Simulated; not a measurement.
# Where H_i (antibonding, by C) puts its levels in the gap of C (Fd-3m)

Charge states of H_i (antibonding, by C) in C (Fd-3m), set against the band edges. Model: a cell of 128 host atoms with 1 H put in.

Main program and level: unnamed code; place-levels on HSE06 runs: charge-transition levels and formation energies with image-charge correction and potential alignment at the atomic sites; PAW set soft_1.

**What experiment says.**

For C, diamond (bulk crystal), “Enhanced Electron Emission Performance and Air‐Surface Stability in ScO‐Terminated Diamond for Thermionic Energy Converters” (2024, pmc:11600692) quotes earlier work: band gap (experimental band gap used as input) 5.47 eV [Literature experimental gap used as input, no source or temperature given; indirect gap …].

In doubt: a hybrid run on one k-point (in some of the runs), which bears on gaps, levels and energies.

### Step 1. Starting point

The cell holds 129 atoms: 128 C and 1 H. Cell: a = 10.052 Å, b = 10.052 Å, c = 10.052 Å, α = 60.0°, β = 60.0°, γ = 60.0°. It derives from C (space group Fd-3m). Nearest the centre at fractional (0.634, 0.455, 0.455): H129 at 0.00 Å, C85 at 1.10 Å, C86 at 1.57 Å, C78 at 1.57 Å, C84 at 1.57 Å, C117 at 1.74 Å, C109 at 1.74 Å, C115 at 1.74 Å.

Known beforehand: the electronic dielectric constant, 5.87, and the static one, 5.87, from a response run on this crystal (DFPT, PBEsol) at that run's own cell.

The cell's shortest repeat is 10.1 Å.

### Step 2. What was run first

Levels follow from differences of total energies between charge states, each relaxed by itself.

Random displacements of about 0.05 Å break the site symmetry at the start, so that the relaxation can reach a distorted minimum if there is one. Forces are taken at one point at (¼, ¼, ¼). The cell holds 1 electron more than the neutral one, with a uniform background that keeps it neutral on the whole.

One state's input; the others differ in charge, spin, start and seed, and in occupations where the table says so.

The input, qm1.relax/input.yaml:

```yaml
crystal:
  lattice:
    - [0.0, 1.77688093, 1.77688093]
    - [1.77688093, 0.0, 1.77688093]
    - [1.77688093, 1.77688093, 0.0]
  atoms:
    - { symbol: C, position: [0.0, 0.0, 0.0] }
    - { symbol: C, position: [0.25, 0.25, 0.25] }
  supercell: [4, 4, 4]
  defects:
    - { interstitial: { symbol: H, position: [0.634029, 0.455324, 0.455324] } }
total_charge: -1
basis:
  ecutwfc: 420
  xc_grid: 2
hamiltonian:
  xc: pbesol
  pseudopotentials: { kind: paw, paw: { folder: soft_1 }, xc_functional: pbe }
kpoints:
  mp_grid: { grid: [1, 1, 1], shift: [0.25, 0.25, 0.25] }
scf:
  occupations: { method: fixed }
  max_iter: 60
output:
  forces: true
  charged_corrections:
    epsilon: 5.87
    static_epsilon: 5.87
    defect_position: [0.634029, 0.455324, 0.455324]
relax:
  f_tol: 0.02
  max_steps: 60
  random_displacement: { amplitude: 0.05, seed: 636 }
checkpoint:
  write: "../qm1.relax.run"
  compress: false
  write_wavefunctions: true
  write_every: 100000
```

Launch:

```console
$ dft run input.yaml --threads 8 --pin off --max-ram 18841MiB --backend cpu --events-out ev --progress --plain --runs-dir out
```

Exact exchange opens the gap and lessens the self-interaction that spreads bound carriers; this run is a single point that starts from the saved hybrid relaxation.

The run of this state that the levels use, under HSE06:

The input, qm1.hybq/input.yaml:

```yaml
crystal:
  checkpoint: "../qm1.hrelax.run"
  host: checkpoint
total_charge: -1
basis:
  ecutwfc: 420
  xc_grid: 2
hamiltonian:
  xc: hse06
  pseudopotentials: { kind: paw, paw: { folder: soft_1 } }
kpoints:
  mp_grid: { grid: [1, 1, 1], shift: [0.25, 0.25, 0.25] }
scf:
  occupations: { method: fixed }
  max_iter: 60
output:
  forces: true
  charged_corrections:
    epsilon: 5.87
    static_epsilon: 5.87
    defect_position: [0.634029, 0.455324, 0.455324]
  eigenvalues: true
  eigenstates: { localisation: true }
  populations: true
checkpoint:
  read: "../qm1.hrelax.run"
  write: "../qm1.hybq.run"
  compress: false
  write_wavefunctions: false
  write_every: 100000
```

Relaxations under PBEsol at one point at (¼, ¼, ¼); times on 8 threads of Arm Neoverse V1, shared host:

| charge | moment (μB) | occupations | outcome | steps | largest displacement against the far atoms (Å) | time |
| --- | --- | --- | --- | --- | --- | --- |
| −1 | 0 | fixed | converged | 8 | 0.33 | 60 s |
| 0 | 1 | fixed | converged | 6 | 0.44 | 97 s |
| +1 | 0 | fixed | converged | 15 | 0.71 | 1.8 min |

Relaxations under HSE06 at one point at (¼, ¼, ¼); times on 8 threads of Arm Neoverse V1, shared host:

| charge | moment (μB) | occupations | outcome | steps | largest displacement against the far atoms (Å) | time |
| --- | --- | --- | --- | --- | --- | --- |
| −1 | 0 | fixed | converged | 6 | 0.37 | 16 min |
| 0 | 1 | fixed | converged | 3 | 0.44 | 18 min |
| +1 | 0 | fixed | converged | 7 | 0.73 | 16 min |

Single points under HSE06 at one point at (¼, ¼, ¼); times on 8 threads of Arm Neoverse V1, shared host:

| charge | moment (μB) | occupations | outcome | time |
| --- | --- | --- | --- | --- |
| −1 | 0 | fixed | converged | 2.2 min |
| 0 | 1 | fixed | converged | 5 min |
| +1 | 0 | fixed | converged | 2.3 min |

Distances (Å) from H129 to the nearest atoms after relaxation with HSE06:

| charge | moment (μB) | 1. | 2. | 3. | 4. | 5. | 6. |
| --- | --- | --- | --- | --- | --- | --- | --- |
| −1 | 0 | C 1.06 | C 1.62 | C 1.62 | C 1.64 | C 1.75 | C 1.75 |
| 0 | 1 | C 1.55 | C 1.55 | C 1.55 | C 1.55 | C 1.80 | C 1.80 |
| +1 | 0 | C 1.14 | C 1.14 | C 1.70 | C 1.70 | C 2.05 | C 2.06 |

### Step 3. Levels against the band edges, HSE06

A charged cell interacts with its images and the background, and its potential has another zero than the host's. place-levels removes the first by a point-charge model, screened by the static dielectric constant since the ions have relaxed around the charge, and the second by comparing potentials at atoms far from the defect.

The host is a run of the defect-free crystal in the same cutoffs, grids and k-points, so that basis and sampling errors cancel in part in the differences. The host is run in a cell of 2 atoms on a matching mesh. Its band edges are searched through the zone by a band path, so the gap is smaller than, or equal to, that on the mesh. Chemical potentials are energies per atom of H (H2 molecule), run with the same functional and cutoff.

The input, levels.hybq.yaml:

```yaml
host:
  run: host.hybq.run
states: [qm1.hybq.run, q0_M1.hybq.run, qp1.hybq.run]
geometry_from:
  qm1.hybq.run: qm1.hrelax.run
  q0_M1.hybq.run: q0_M1.hrelax.run
  qp1.hybq.run: qp1.hrelax.run
  host.hybq.run: host.hrelax.run
chemical_potentials:
  H:
    energy: -15.897342
    dataset: "<sha256 of the dataset>"
```

Launch:

```console
$ dft place-levels levels.hybq.yaml -- --threads 8 --pin off --max-ram 18841MiB
```

Numbers of over 12 decimals in the logs are rounded to 6 here.

Log:

```text
[... repeated set-up lines and file paths are left out, and long positions are rounded to six places ...]
(+1/0) 2.759 eV above the valence edge, 2.527 eV under the conduction edge
(0/-1) 3.857 eV above the valence edge, 1.429 eV under the conduction edge
formation energy of charge +1: +3.591 eV with the Fermi level at the valence edge
formation energy of charge 0: +6.350 eV with the Fermi level at the valence edge
formation energy of charge -1: +10.208 eV with the Fermi level at the valence edge
  edges by hse06, gap 5.286 eV; the host is sampled to repeats of 10.05 Å
  the defect's cells are sampled to repeats of 10.05 Å, like sampling
  charge +1: -32134.3174 eV with its correction of +0.416 eV, at epsilon 5.87, aligned at sites: +0.0103 eV, mean over 38 atomic sites at or beyond 5.03 Å from the defect at [0.6340, 0.4553, 0.4553], with +0.001941 for the charge's moments and without [...]
  charge 0: +0.000 eV for its dipole among its images, +0.000 omitted
  charge -1: -32101.7638 eV with its correction of +0.340 eV, at epsilon 5.87, aligned at sites: +0.0560 eV, mean over 38 atomic sites at or beyond 5.03 Å from the defect at [0.6340, 0.4553, 0.4553], with +0.012844 for the charge's moments and without [...]
  of the host: (host) hybrid's levels can ripple along a path where its exchange mesh is coarse, and an extremum then takes the crest, of which none of its warnings tells: converge the edges in the exchange mesh (kpoints.mp_grid)
  of states[2] (qp1.hybq.run): how wide its charge is, is not read beside other atoms or cores, and a band state would take no correction. [...]
  of states[1] (q0_M1.hybq.run): stability_check_not_made; of the run under geometry_from: stability_check_not_made
  of states[0] (qm1.hybq.run): how wide its charge is, is not read beside other atoms or cores, and a band state would take no correction. [...]
```

Wall time 0.22 s (8 threads of Arm Neoverse V1, shared host).

Levels between the charges placed, in eV above the valence top:

|  | gap (eV) | (+1/0) | (0/−1) |
| --- | --- | --- | --- |
| HSE06 | 5.29 | 2.76 | 3.86 |

Corrections by state:

| charge | moment (μB) | image terms and alignment (eV) | band filling (eV) | ε used | over the lowest of its charge, as the program ranks them, band filling apart (eV) |
| --- | --- | --- | --- | --- | --- |
| +1 | 0.0 | 0.416 | - | 5.87 | 0.000 |
| 0 | 1.0 | 0.000 | - | - | 0.000 |
| −1 | 0.0 | 0.340 | - | 5.87 | 0.000 |

From the program's caveats on the states, each cut to its opening words:

- charge +1, −1: how wide its charge is, is not read beside other atoms or cores, and a band state would take no correction
- charge 0 (1 μB): flagged: stability check not made

Chemical potentials of the elements' reference phases, run alike. Formation energies (elemental references), with the Fermi level at the valence top and at the conduction bottom (gap 5.29 eV):

| charge | at valence top (eV) | at conduction bottom (eV) | correction included (eV) |
| --- | --- | --- | --- |
| +1 | 3.59 | 8.88 | 0.42 |
| 0 | 6.35 | 6.35 | 0.00 |
| −1 | 10.21 | 4.92 | 0.34 |

| Fermi level (eV) | lowest formation energy (eV) |
| --- | --- |
| 0.00 | 3.59 |
| 0.48 | 4.07 |
| 0.96 | 4.55 |
| 1.44 | 5.03 |
| 1.92 | 5.51 |
| 2.40 | 5.99 |
| 2.89 | 6.35 |
| 3.37 | 6.35 |
| 3.85 | 6.35 |
| 4.33 | 5.88 |
| 4.81 | 5.40 |
| 5.29 | 4.92 |

Transition levels lie at 2.76 eV (+1/0) and 3.86 eV (0/−1) above the valence top.

### Step 4. What came out

```yaml
gap_of_the_host: 5.29 eV (HSE06)
level_plus_1_over_0: 2.76 eV above the valence top
level_0_minus_1: 3.86 eV above the valence top
lowest_of_the_charges_placed_just_above_the_valence_top_0p02_ev: +1
lowest_of_the_charges_placed_just_below_the_conduction_bottom_0p02_ev: −1
lowest_formation_energy_at_mid_gap_of_the_charges_run_elemental_references: 6.23 eV
```

In words: Of the charges placed (−1, 0 and +1), the lowest changes at 2.76 eV (+1/0) and 3.86 eV (0/−1) above the valence top, in a gap of 5.29 eV. Charges above +1 and below −1 were not placed, so these runs say nothing of levels that involve them. States placed: +1 at 0 μB; 0 at 1 μB; −1 at 0 μB. Other spin states or structures, where not listed, weren't placed. H is taken at its element; compounds, which aren't counted here, bound the chemical potentials and would shift these formation energies. At these k-points the host's energy lies 0.034 eV an atom over its dense-mesh value, so formation energies, which change the electron count of bands, can be off by tenths of an eV. Limits: one k-point off the zone centre stands for the whole zone.

Computed beside measured:

```
                             quantity  measured            HSE06
band gap (least gap of the host) (eV)      5.47  5.29 (-0.18 eV)
```

Measured values from pmc:11600692 (2024).

How well it matches: The band gap is off by -0.18 eV. Zero-point and thermal motion shift the measured gap.

[Logs are printed without paths, hosts, clocks, repeated set-up lines and the standing remarks that a program may print on its own settings, such as how far it seeks lower states.]

[Hosts, paths, dates, database ids (printed as entryN), source tags and the programs' standing remarks are cut or masked in the printed files.]

[Where a table of states has a column of steps, it counts the stored structures, which are thinned; the runs took as many ionic steps or more.]

[A defect's name tells the site on which it was built; relaxed atoms can leave that site.]

[For some hosts the program warned that the k-mesh of the response run may be too coarse for force constants and the static dielectric constant; such warnings are not shown here.]
